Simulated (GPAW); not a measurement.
Consider Ti3AlN (Pm-3m).

```xyz
5
Lattice="4.1170 0.0000 0.0000 0.0000 4.1170 0.0000 0.0000 0.0000 4.1170" Properties=species:S:1:pos:R:3 pbc="T T T"
Ti    0.0000    2.0585    2.0585
Ti    2.0585    2.0585    0.0000
Ti    2.0585    0.0000    2.0585
Al    0.0000    0.0000    0.0000
N     2.0585    2.0585    2.0585
```

Absorber: atom 5, with 6 Ti at 2.06 Å (octahedral, site symmetry m-3m). Method: GPAW, LDA, excited-electron core hole (neutral cell), 20-atom cell with 7.1 Å between holes, 5×5×5 k points, dipole transitions, Gaussian full width 0.9 eV up to 4 eV, rising linearly to 3.5 eV at 25 eV.

Predict the near-edge structure at the N K edge.

Main maxima up to 24 eV above the zero (height): 0.3 eV (1.09), 2.5 eV (2.72), 4.9 eV (1.31), 7.2 eV (1.17), 12.9 eV (1.26) and 18.3 eV (0.86). A K edge sees empty p states; the first features are N p mixed into the empty d states of the Ti neighbours, and the broad ones above probably into the cations' higher empty bands. The total-energy difference is 401.76 eV. One term is added: -7.76 eV, since the hole is spin-paired here and a spin-polarised one costs that much less in the free atom (computed apart). The photon energy is then 394.00 eV. The functional leaves an error in such absolute values: in the free atom LDA prices this hole 3.5 eV below PBE (computed apart), and PBE is itself good to a few eV.

The N K spectrum (energy from the lowest empty level; intensity scaled to a mean of 1 over the first 20 eV):

```csv
E (eV),intensity
-2.00,0.00
-1.25,0.00
-0.50,0.21
0.25,1.08
1.00,0.79
1.75,1.31
2.50,2.72
3.25,2.04
4.00,1.25
4.75,1.29
5.50,1.12
6.25,1.07
7.00,1.17
7.75,1.13
8.50,0.79
9.25,0.45
10.00,0.41
10.75,0.52
11.50,0.80
12.25,1.14
13.00,1.26
13.75,1.06
14.50,0.76
15.25,0.56
16.00,0.52
16.75,0.61
17.50,0.77
18.25,0.86
19.00,0.80
19.75,0.65
20.50,0.51
21.25,0.42
22.00,0.39
22.75,0.42
23.50,0.49
24.25,0.56
25.00,0.61
25.75,0.64
26.50,0.65
27.25,0.67
28.00,0.68
28.75,0.70
29.50,0.72
30.25,0.76
31.00,0.84
31.75,0.91
```

The structure is a computed Materials Project entry and may be a hypothetical form.

Wall times of the underlying runs (GPAW, LDA, Ti3AlN, cutoff 500 eV), all on 4 MPI ranks of Arm Neoverse V2, shared host:

| run | atoms | k-mesh | spectrum's k-mesh | empty bands | core hole | wall time |
| --- | --- | --- | --- | --- | --- | --- |
| SCF | 5 | 6×6×6 | – | – | – | 12 s |
| core-level spectrum | 20 | 4×4×4 | 5×5×5 | 229 | XCH | 10 min |

[Banner, clock and machine lines of the logs are left out without a mark of their own.]

[Logs are printed without paths, hosts, clocks, repeated set-up lines and the standing remarks that a program may print on its own settings, such as how far it seeks lower states.]

[Hosts, paths, dates, database ids (printed as entryN), source tags and the programs' standing remarks are cut or masked in the printed files.]

[Lists of maxima count a maximum above −3 eV only where it reaches 4 % of the highest in the window and stands out from its surroundings by 2 % of it (1.5 % where it reaches 55 %); shoulders and weaker maxima are passed over, and of the rest the first, up to two pre-edge ones and the few strongest are named.]
